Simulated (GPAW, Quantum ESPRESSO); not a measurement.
# Cl K-edge XANES of ZrCl (P-3m1)

Do two independent programs agree on the Cl K edge of ZrCl (P-3m1)? The same cell and functional are run with XSpectra and with GPAW.

Method: core-hole supercells, plane-wave PAW LDA (first program; GPAW 26.7.0 follows as the second), in Quantum ESPRESSO 7.5.

Report form: the programs' logs are mostly left out.

## Step 1: The structure

The structure is trigonal, space group P-3m1 (No. 164). Conventional cell: a = 3.347 Å, b = 3.347 Å, c = 9.568 Å, α = 90.00°, β = 90.00°, γ = 120.00°. Nearest to Zr lie 3 Cl at 2.64 Å. Nearest to Cl lie 3 Zr at 2.64 Å. Farther neighbours and most contacts between anions are not listed.

As a file:

```cif
data_structure
_symmetry_space_group_name_H-M 'P 1'
_symmetry_Int_Tables_number 1
_cell_length_a 3.3472
_cell_length_b 3.3472
_cell_length_c 9.5681
_cell_angle_alpha 90.000
_cell_angle_beta 90.000
_cell_angle_gamma 120.000
_cell_volume 92.84
loop_
_atom_site_label
_atom_site_type_symbol
_atom_site_fract_x
_atom_site_fract_y
_atom_site_fract_z
_atom_site_occupancy
Zr1 Zr 0.33333 0.66667 0.36887 1
Zr2 Zr 0.66667 0.33333 0.63113 1
Cl3 Cl 0.33333 0.66667 0.81905 1
Cl4 Cl 0.66667 0.33333 0.18095 1
```

## Step 2: The field without a hole (Quantum ESPRESSO)

A plain self-consistent run shows whether there is a gap, which decides the set-up of the core-hole run.

scf.in reads:

```
&control
   calculation='scf', prefix='x', pseudo_dir='../pp', outdir='tmp', tprnfor=.true.
/
&system
   ibrav=0, nat=4, ntyp=3, nbnd=23
   ecutwfc=51, ecutrho=300
   occupations='smearing', smearing='mv', degauss=0.015
/
&electrons
   conv_thr=4.0e-08, electron_maxstep=120
   mixing_beta=0.5
/
ATOMIC_SPECIES
Zr 1.0 Zr.lda-spn-kjpaw.UPF
Cl3 1.0 Cl.lda-nl-kjpaw.UPF
Cl 1.0 Cl.lda-nl-kjpaw.UPF
CELL_PARAMETERS angstrom
  3.34721105 0.00000000 0.00000000
  -1.67360552 2.89876980 0.00000000
  0.00000000 0.00000000 9.56814730
ATOMIC_POSITIONS crystal
Zr   0.33333333 0.66666667 0.36887481
Zr   0.66666667 0.33333333 0.63112519
Cl3  0.33333333 0.66666667 0.81905170
Cl   0.66666667 0.33333333 0.18094830
K_POINTS automatic
9 9 3 0 0 0
```

Zr.lda-spn-kjpaw.ld1.in reads:

```
&input
   title='Zr', zed=40., rel=1, iswitch=3, dft='PZ',
   config='[Kr] 5s2 5p0 4d2'
/
&inputp
   file_pseudopw='Zr.lda-spn-kjpaw.UPF', author='',
   lpaw=.true.,
   pseudotype=3,
   lloc=-1,
   rcloc=1.5,
   which_augfun='PSQ',
   rmatch_augfun_nc=.true.,
   nlcc=.true.,
   new_core_ps=.true.,
   rcore=1.2,
   tm=.true.,
   lgipaw_reconstruction=.true., use_paw_as_gipaw=.true.
/
6
4S  1  0  2.00  0.00  1.20  1.30  0.0
5S  2  0  2.00  0.00  1.20  1.30  0.0
4P  2  1  6.00  0.00  1.20  1.50  0.0
5P  3  1  0.00  0.00  1.20  1.50  0.0
4D  3  2  2.00  0.00  1.20  1.60  0.0
4D  3  2  0.00  0.50  1.20  1.60  0.0
```

Cl.lda-nl-kjpaw.ld1.in reads:

```
&input
   title='Cl', zed=17., rel=1, iswitch=3, dft='PZ',
   config='[Ne] 3s2 3p5 3d-1'
/
&inputp
   file_pseudopw='Cl.lda-nl-kjpaw.UPF', author='',
   lpaw=.true.,
   pseudotype=3,
   lloc=2,
   which_augfun='PSQ',
   rmatch_augfun_nc=.true.,
   nlcc=.true.,
   new_core_ps=.true.,
   rcore=1.3,
   tm=.true.,
   lgipaw_reconstruction=.true., use_paw_as_gipaw=.true.
/
5
3S  1  0  2.00  0.00  1.20  1.30  0.0
3S  1  0  0.00  6.20  1.20  1.30  0.0
3P  2  1  5.00  0.00  1.30  1.60  0.0
3P  2  1  0.00  3.20  1.30  1.60  0.0
3D  3  2  0.00  1.50  1.10  1.10  0.0
```

On the command line:

```
> OMP_NUM_THREADS=1 mpirun --oversubscribe --bind-to none -np 4 pw.x -nk 4 -in scf.in > scf.out
```

Wall time 15 s (4 MPI ranks of Arm Neoverse V2, shared host); peak memory 0.14 GiB; 60 s of CPU time.

Absorbing atoms carry a label of their own (element plus a letter or digit), as the spectrum program needs them as separate species.

The mesh shows no gap, so the system is treated as a metal and the core electron is put at the Fermi level (neutral cell).

## Step 3: Spectrum without a core hole, Cl atom 3 (Quantum ESPRESSO)

This cheap baseline ignores the attraction of the hole: it shows the absorber's empty states as they are in the ground state.

The absorber has 3 Zr at 2.64 Å (pyramidal, site symmetry 3m).

xspectra.in reads:

```
&input_xspectra
   calculation='xanes_dipole', edge='K'
   prefix='x', outdir='tmp', xiabs=2, xe0=9.3846
   xonly_plot=.false., x_save_file='xanes.sav'
   xniter=3000, xcheck_conv=20, xerror=0.005
   xcoordcrys=.false., xepsilon(1)=1, xepsilon(2)=0, xepsilon(3)=0
/
&plot
   xnepoint=413, xemin=-10, xemax=45, terminator=.true., cut_occ_states=.true.
   xgamma=0.4
/
&pseudos
   filecore='../Cl.wfc'
/
&cut_occ
   cut_desmooth=0.1, cut_stepl=0.05, cut_stepu=0.05, cut_ierror=1e-5
/
10 10 3 0 0 0
```

On the command line:

```
> OMP_NUM_THREADS=1 mpirun --oversubscribe --bind-to none -np 4 xspectra.x -nk 4 -in xspectra.in > xspectra.out
```

The job ended after 2.4 min (4 MPI ranks; peak memory 0.1 GiB; 9.6 min of CPU time).

The Cl K spectrum, Cl atom 3, no core hole (energy from the energy zero of the input (xe0, at the border of filled and empty states); intensity scaled to a mean of 1 over the first 20 eV; the points at xe0, where the cut of filled states can leave a spike, are interpolated; polarised curves are means over the symmetry-equivalent atoms):

```
E (eV)  isotropic  ε ⊥ c  ε ∥ c
  -2.0       0.05   0.05   0.05
  -1.5       0.06   0.07   0.06
  -1.0       0.08   0.09   0.07
  -0.5       0.12   0.14   0.10
   0.0       0.24   0.27   0.18
   0.5       0.40   0.47   0.26
   1.0       0.70   0.86   0.39
   1.5       0.78   0.94   0.45
   2.0       0.71   0.73   0.66
   2.5       1.00   0.91   1.19
   3.0       1.39   1.24   1.69
   3.5       1.54   1.44   1.75
   4.0       1.31   1.19   1.55
   4.5       0.77   0.70   0.92
   5.0       0.66   0.60   0.77
   5.5       0.79   0.72   0.94
   6.0       1.00   0.86   1.28
   6.5       1.23   0.86   1.97
   7.0       1.24   0.79   2.15
   7.5       0.99   0.81   1.34
   8.0       1.10   1.06   1.18
   8.5       1.52   1.53   1.49
   9.0       1.49   1.62   1.23
   9.5       1.29   1.48   0.90
  10.0       1.45   1.77   0.82
  10.5       1.33   1.62   0.76
  11.0       1.13   1.37   0.63
  11.5       0.98   1.18   0.59
  12.0       0.96   1.11   0.66
  12.5       0.87   0.95   0.71
  13.0       0.88   0.92   0.79
  13.5       0.86   0.89   0.80
  14.0       0.80   0.82   0.76
  14.5       0.76   0.70   0.88
  15.0       0.72   0.60   0.95
  15.5       0.74   0.62   0.98
  16.0       0.82   0.75   0.95
  16.5       0.92   0.89   0.99
  17.0       0.96   0.87   1.13
  17.5       0.90   0.77   1.14
  18.0       1.01   0.91   1.22
  18.5       1.08   1.02   1.22
  19.0       1.09   0.98   1.31
  19.5       1.21   1.20   1.24
  20.0       1.18   1.27   0.99
  20.5       1.15   1.27   0.91
  21.0       1.18   1.28   0.99
  21.5       1.08   1.15   0.94
  22.0       0.96   1.04   0.82
  22.5       1.00   1.07   0.87
  23.0       1.00   1.06   0.88
  23.5       1.08   1.08   1.08
  24.0       1.07   1.01   1.19
  24.5       0.99   0.93   1.11
  25.0       0.96   0.92   1.05
  25.5       1.14   1.15   1.10
  26.0       1.23   1.29   1.13
  26.5       1.22   1.27   1.12
  27.0       1.05   1.03   1.08
  27.5       1.03   0.95   1.19
  28.0       1.07   0.98   1.24
  28.5       1.13   1.10   1.19
  29.0       1.12   1.07   1.22
  29.5       1.00   0.91   1.18
  30.0       1.04   0.94   1.24
  30.5       1.13   1.00   1.39
  31.0       1.09   0.95   1.37
  31.5       0.96   0.88   1.13
  32.0       0.92   0.85   1.04
```

Main maxima below 24 eV (height): 1.3 eV (0.80), 3.6 eV (1.55), 6.8 eV (1.34), 8.7 eV (1.60), 10.2 eV (1.48), 19.6 eV (1.23) and 20.8 eV (1.20). A K edge sees empty p states; the first features are Cl p mixed into the empty d states of the Zr neighbours, and the broad ones above probably into the cations' higher empty bands.

## Step 4: Another broadening

The final state's lifetime shortens with energy, so measured features broaden above the edge; the saved Lanczos coefficients are redrawn with a width that grows.

xspectra_plot.in reads:

```
&input_xspectra
   calculation='xanes_dipole', edge='K'
   prefix='x', outdir='tmp', xiabs=2, xe0=9.3846
   xonly_plot=.true., x_save_file='xanes.sav'
   xniter=3000, xcheck_conv=20, xerror=0.005
   xcoordcrys=.false., xepsilon(1)=1, xepsilon(2)=0, xepsilon(3)=0
/
&plot
   xnepoint=413, xemin=-10, xemax=45, terminator=.true., cut_occ_states=.true.
   gamma_mode='variable', gamma_energy(1)=4, gamma_energy(2)=25, gamma_value(1)=0.32, gamma_value(2)=2.5
/
&pseudos
   filecore='../Cl.wfc'
/
&cut_occ
   cut_desmooth=0.1, cut_stepl=0.05, cut_stepu=0.05, cut_ierror=1e-5
/
10 10 3 0 0 0
```

On the command line:

```
> OMP_NUM_THREADS=1 xspectra.x -in xspectra_plot.in > xspectra_plot.out
```

It took 7.7 s on 1 MPI rank; peak memory 0.05 GiB.

With a Lorentzian half width 0.32 eV up to 4 eV, rising linearly to 2.5 eV at 25 eV, the maxima are 1.2 eV (0.85), 3.6 eV (1.67), 6.7 eV (1.22), 8.8 eV (1.36) and 20.2 eV (1.05).

## Step 5: Supercell without a hole, the energy reference (Quantum ESPRESSO)

The photon energy needs a difference of total energies, so the cell and mesh of the coming hole run are first run without a hole.

scf.in reads:

```
&control
   calculation='scf', prefix='x', pseudo_dir='../pp', outdir='tmp', tprnfor=.true.
/
&system
   ibrav=0, nat=12, ntyp=2, nbnd=70
   ecutwfc=51, ecutrho=300
   occupations='smearing', smearing='mv', degauss=0.015
/
&electrons
   conv_thr=1.2e-07, electron_maxstep=120
   mixing_beta=0.5
/
ATOMIC_SPECIES
Zr 1.0 Zr.lda-spn-kjpaw.UPF
Cl 1.0 Cl.lda-nl-kjpaw.UPF
CELL_PARAMETERS angstrom
  5.02081657 2.89876980 0.00000000
  0.00000000 -5.79753960 0.00000000
  0.00000000 0.00000000 -9.56814730
ATOMIC_POSITIONS crystal
Zr   0.00000000 0.66666667 0.63112519
Zr   0.33333333 0.33333333 0.63112519
Zr   0.66666667 0.00000000 0.63112519
Zr   0.33333333 0.00000000 0.36887481
Zr   0.66666667 0.66666667 0.36887481
Zr   0.00000000 0.33333333 0.36887481
Cl   0.00000000 0.66666667 0.18094830
Cl   0.33333333 0.33333333 0.18094830
Cl   0.66666667 0.00000000 0.18094830
Cl   0.33333333 0.00000000 0.81905170
Cl   0.66666667 0.66666667 0.81905170
Cl   0.00000000 0.33333333 0.81905170
K_POINTS automatic
5 5 3 0 0 0
```

On the command line:

```
> OMP_NUM_THREADS=1 mpirun --oversubscribe --bind-to none -np 4 pw.x -nk 4 -in scf.in > scf.out
```

Elapsed: 66 s, on 4 MPI ranks; peak memory 0.35 GiB.

Reference energy: -662083.325 eV with the cores included.

## Step 6: The atom with a core hole (Quantum ESPRESSO)

The frozen core must hold the hole, so the absorber gets a data set of its own.

Cl.lda-nl-kjpaw-1sch.ld1.in reads:

```
&input
   title='Cl', zed=17., rel=1, iswitch=3, dft='PZ',
   config='1s1 2s2 2p6 3s2 3p6 3d-1'
/
&inputp
   file_pseudopw='Cl.lda-nl-kjpaw-1sch.UPF', author='',
   lpaw=.true.,
   pseudotype=3,
   lloc=2,
   which_augfun='PSQ',
   rmatch_augfun_nc=.true.,
   nlcc=.true.,
   new_core_ps=.true.,
   rcore=1.3,
   tm=.true.,
   zval=8,
   lgipaw_reconstruction=.true., use_paw_as_gipaw=.true.
/
5
3S  1  0  2.00  0.00  1.20  1.30  0.0
3S  1  0  0.00  6.20  1.20  1.30  0.0
3P  2  1  6.00  0.00  1.30  1.60  0.0
3P  2  1  0.00  3.20  1.30  1.60  0.0
3D  3  2  0.00  1.50  1.10  1.10  0.0
```

On the command line:

```
> ld1.x < Cl.lda-nl-kjpaw-1sch.ld1.in > Cl.lda-nl-kjpaw-1sch.ld1.out
```

Elapsed: 0.67 s, on 1 MPI rank; peak memory 0.12 GiB.

Removing the core electron and adding it to the valence shell costs the free atom 2820.4 eV.

## Step 7: Supercell with XCH, Cl atom 3 (Quantum ESPRESSO)

The holes are 5.8 Å apart. The excited electron is kept in the cell, where it fills the lowest empty states and screens the hole.

scf.in: that of step 5 with these lines changed.

```diff
@@ -4,3 +4,3 @@
 &system
-   ibrav=0, nat=12, ntyp=2, nbnd=70
+   ibrav=0, nat=12, ntyp=3, nbnd=71
    ecutwfc=51, ecutrho=300
@@ -14,2 +14,3 @@
 Zr 1.0 Zr.lda-spn-kjpaw.UPF
+Cl0 1.0 Cl.lda-nl-kjpaw-1sch.UPF
 Cl 1.0 Cl.lda-nl-kjpaw.UPF
@@ -26,3 +27,3 @@
 Zr   0.00000000 0.33333333 0.36887481
-Cl   0.00000000 0.66666667 0.18094830
+Cl0  0.00000000 0.66666667 0.18094830
 Cl   0.33333333 0.33333333 0.18094830
```

On the command line:

```
> OMP_NUM_THREADS=1 mpirun --oversubscribe --bind-to none -np 4 pw.x -nk 4 -in scf.in > scf.out
```

Elapsed: 74 s, on 4 MPI ranks; peak memory 0.36 GiB; 4.9 min of CPU time.

Energy with the hole: -659256.515 eV, cores included.

## Step 8: Spectrum with XCH, Cl atom 3 (Quantum ESPRESSO)

The Lanczos recursion gives the spectrum without computing empty bands; each polarisation needs a run of its own on the full k mesh. xe0 is set between filled and empty states, and states below it are cut, here at the Fermi level, which holds the excited electron. The file of filecore holds the core orbital, taken from the hole-free data set.

xspectra.in: that of step 3 with these lines changed.

```diff
@@ -2,3 +2,3 @@
    calculation='xanes_dipole', edge='K'
-   prefix='x', outdir='tmp', xiabs=2, xe0=9.3846
+   prefix='x', outdir='tmp', xiabs=2, xe0=9.8127
    xonly_plot=.false., x_save_file='xanes.sav'
@@ -17,2 +17,2 @@
 /
-10 10 3 0 0 0
+6 6 3 0 0 0
```

xspectra_1.in, as its differences from xspectra.in of step 8:

```diff
@@ -5,3 +5,3 @@
    xniter=3000, xcheck_conv=20, xerror=0.005
-   xcoordcrys=.false., xepsilon(1)=1, xepsilon(2)=0, xepsilon(3)=0
+   xcoordcrys=.false., xepsilon(1)=0, xepsilon(2)=0, xepsilon(3)=1
 /
```

On the command line:

```
> OMP_NUM_THREADS=1 mpirun --oversubscribe --bind-to none -np 4 xspectra.x -nk 4 -in xspectra.in > xspectra.out
```

Elapsed: 5.9 min, on 4 MPI ranks; peak memory 0.23 GiB; 24 min of CPU time.

The Cl K spectrum, Cl atom 3, excited-electron core hole (neutral cell) (energy from the energy zero of the input (xe0, at the border of filled and empty states); intensity scaled to a mean of 1 over the first 20 eV; the points at xe0, where the cut of filled states can leave a spike, are interpolated; polarised curves are means over the symmetry-equivalent atoms):

| E (eV) | isotropic | ε ⊥ c | ε ∥ c |
| --- | --- | --- | --- |
| -2.0 | 0.05 | 0.05 | 0.05 |
| -1.4 | 0.07 | 0.07 | 0.07 |
| -0.8 | 0.11 | 0.12 | 0.10 |
| -0.2 | 0.24 | 0.27 | 0.19 |
| 0.4 | 0.50 | 0.58 | 0.33 |
| 1.0 | 0.77 | 0.86 | 0.59 |
| 1.6 | 0.87 | 0.75 | 1.10 |
| 2.2 | 1.21 | 0.93 | 1.77 |
| 2.8 | 1.20 | 1.15 | 1.31 |
| 3.4 | 1.03 | 1.04 | 1.02 |
| 4.0 | 0.70 | 0.71 | 0.70 |
| 4.6 | 0.70 | 0.62 | 0.85 |
| 5.2 | 1.10 | 0.89 | 1.52 |
| 5.8 | 1.49 | 1.07 | 2.33 |
| 6.4 | 1.10 | 0.96 | 1.39 |
| 7.0 | 1.07 | 1.15 | 0.90 |
| 7.6 | 1.33 | 1.54 | 0.90 |
| 8.2 | 1.44 | 1.64 | 1.05 |
| 8.8 | 1.29 | 1.55 | 0.79 |
| 9.4 | 1.21 | 1.50 | 0.63 |
| 10.0 | 0.87 | 1.02 | 0.58 |
| 10.6 | 0.77 | 0.87 | 0.57 |
| 11.2 | 0.84 | 0.96 | 0.60 |
| 11.8 | 0.72 | 0.74 | 0.67 |
| 12.4 | 0.76 | 0.74 | 0.80 |
| 13.0 | 0.84 | 0.81 | 0.89 |
| 13.6 | 0.80 | 0.72 | 0.95 |
| 14.2 | 0.78 | 0.63 | 1.08 |
| 14.8 | 0.81 | 0.66 | 1.12 |
| 15.4 | 0.97 | 0.92 | 1.08 |
| 16.0 | 0.99 | 0.98 | 1.01 |
| 16.6 | 1.01 | 0.88 | 1.27 |
| 17.2 | 1.08 | 0.99 | 1.25 |
| 17.8 | 1.10 | 1.02 | 1.27 |
| 18.4 | 1.16 | 1.10 | 1.27 |
| 19.0 | 1.33 | 1.42 | 1.13 |
| 19.6 | 1.32 | 1.54 | 0.88 |
| 20.2 | 1.16 | 1.24 | 1.01 |
| 20.8 | 1.07 | 1.12 | 0.96 |
| 21.4 | 1.02 | 1.09 | 0.87 |
| 22.0 | 1.02 | 1.04 | 0.98 |
| 22.6 | 1.02 | 0.99 | 1.10 |
| 23.2 | 1.06 | 0.97 | 1.25 |
| 23.8 | 1.05 | 0.96 | 1.22 |
| 24.4 | 1.05 | 1.00 | 1.16 |
| 25.0 | 1.25 | 1.29 | 1.15 |
| 25.6 | 1.20 | 1.22 | 1.15 |
| 26.2 | 1.10 | 1.02 | 1.24 |
| 26.8 | 1.06 | 0.97 | 1.24 |
| 27.4 | 1.03 | 0.97 | 1.14 |
| 28.0 | 1.17 | 1.10 | 1.29 |
| 28.6 | 1.10 | 1.01 | 1.28 |
| 29.2 | 1.03 | 0.94 | 1.22 |
| 29.8 | 1.09 | 0.98 | 1.31 |
| 30.4 | 1.04 | 0.98 | 1.17 |
| 31.0 | 0.92 | 0.91 | 0.95 |
| 31.6 | 0.92 | 0.88 | 1.01 |

Main maxima below 24 eV (height): 2.4 eV (1.28), 5.9 eV (1.49), 8.0 eV (1.48), 11.2 eV (0.84), 19.2 eV (1.37) and 23.5 eV (1.08). 

The total-energy difference is 2826.81 eV. One term is added: -17.80 eV, since the hole is spin-paired here and a spin-polarised one costs that much less in the free atom (computed apart). The photon energy is then 2809.01 eV. The functional leaves an error in such absolute values: in the free atom LDA prices this hole 9.7 eV below PBE (computed apart), and PBE is itself good to a few eV.

## Step 9: Another broadening

xspectra_plot.in: that of step 4 with these lines changed.

```diff
@@ -2,3 +2,3 @@
    calculation='xanes_dipole', edge='K'
-   prefix='x', outdir='tmp', xiabs=2, xe0=9.3846
+   prefix='x', outdir='tmp', xiabs=2, xe0=9.8127
    xonly_plot=.true., x_save_file='xanes.sav'
@@ -17,2 +17,2 @@
 /
-10 10 3 0 0 0
+6 6 3 0 0 0
```

On the command line:

```
> OMP_NUM_THREADS=1 xspectra.x -in xspectra_plot.in > xspectra_plot.out
```

Wall time 3.6 s (1 MPI rank); peak memory 0.05 GiB.

With a Lorentzian half width 0.32 eV up to 4 eV, rising linearly to 2.5 eV at 25 eV, the maxima are 2.4 eV (1.38), 5.8 eV (1.42), 8.0 eV (1.33) and 19.2 eV (1.11).

## Step 10: The field without a hole (GPAW)

The second program starts from its own ground state, on the same cell and functional.

scf.py reads:

```python
import numpy as np
from ase import Atoms
from ase.parallel import parprint, paropen
from gpaw import GPAW, PW, FermiDirac, Mixer, MixerDif, setup_paths
from gpaw.test import gen
setup_paths.insert(0, '.')
gen('Cl', name='nch1s', xcname='LDA', corehole=(1, 0, 0), write_xml=True)
from gpaw.mpi import world
world.barrier()

atoms = Atoms('Zr2Cl2',
    cell=[[3.34721105, 0, 0],
     [-1.67360552, 2.8987698, 0],
     [0, 0, 9.5681473]],
    scaled_positions=[[0.33333333, 0.66666667, 0.36887481],
     [0.66666667, 0.33333333, 0.63112519],
     [0.33333333, 0.66666667, 0.8190517],
     [0.66666667, 0.33333333, 0.1809483]],
    pbc=True)
atoms.calc = calc = GPAW(legacy_gpaw=True, mode=PW(500), xc='LDA', setups={2: 'nch1s'},
    kpts={'size': (9, 9, 3), 'gamma': True}, occupations=FermiDirac(0.05),
    charge=0, mixer=Mixer(0.1, 5, 50), maxiter=150,
    convergence={'density': 0.0001}, txt='scf.txt')
energy = atoms.get_potential_energy() + calc.get_reference_energy()
ef = calc.get_fermi_level()
out = dict(energy=energy, fermi=ef, forces=atoms.get_forces().tolist())
parprint(f'all-electron energy {energy:.4f} eV, Fermi level {ef:.4f} eV')
ev = np.array([[calc.get_eigenvalues(k, s) for k in range(len(calc.get_ibz_k_points()))] for s in range(calc.get_number_of_spins())])
out['homo'], out['lumo'], out['counts'] = ev[ev < ef].max(), ev[ev > ef].min(), sorted(set((ev < ef).sum((0, 2)).tolist()))
out['filled'] = (ev[:, 0] < ef).sum(1).tolist()
import json
with paropen('out.json', 'w') as f:
    json.dump(out, f)
```

On the command line:

```
> OMP_NUM_THREADS=1 mpirun -n 4 gpaw python scf.py
```

The mesh shows no gap, so the system is treated as a metal and the core electron is put at the Fermi level (neutral cell).

(Part 1 of 2 ends here.)

[Logs are printed without paths, hosts, clocks, repeated set-up lines and the standing remarks that a program may print on its own settings, such as how far it seeks lower states.]

[Hosts, paths, dates, database ids (printed as entryN), source tags and the programs' standing remarks are cut or masked in the printed files.]

[Lists of maxima count a maximum above −3 eV only where it reaches 4 % of the highest in the window and stands out from its surroundings by 2 % of it (1.5 % where it reaches 55 %); shoulders and weaker maxima are passed over, and of the rest the first, up to two pre-edge ones and the few strongest are named.]
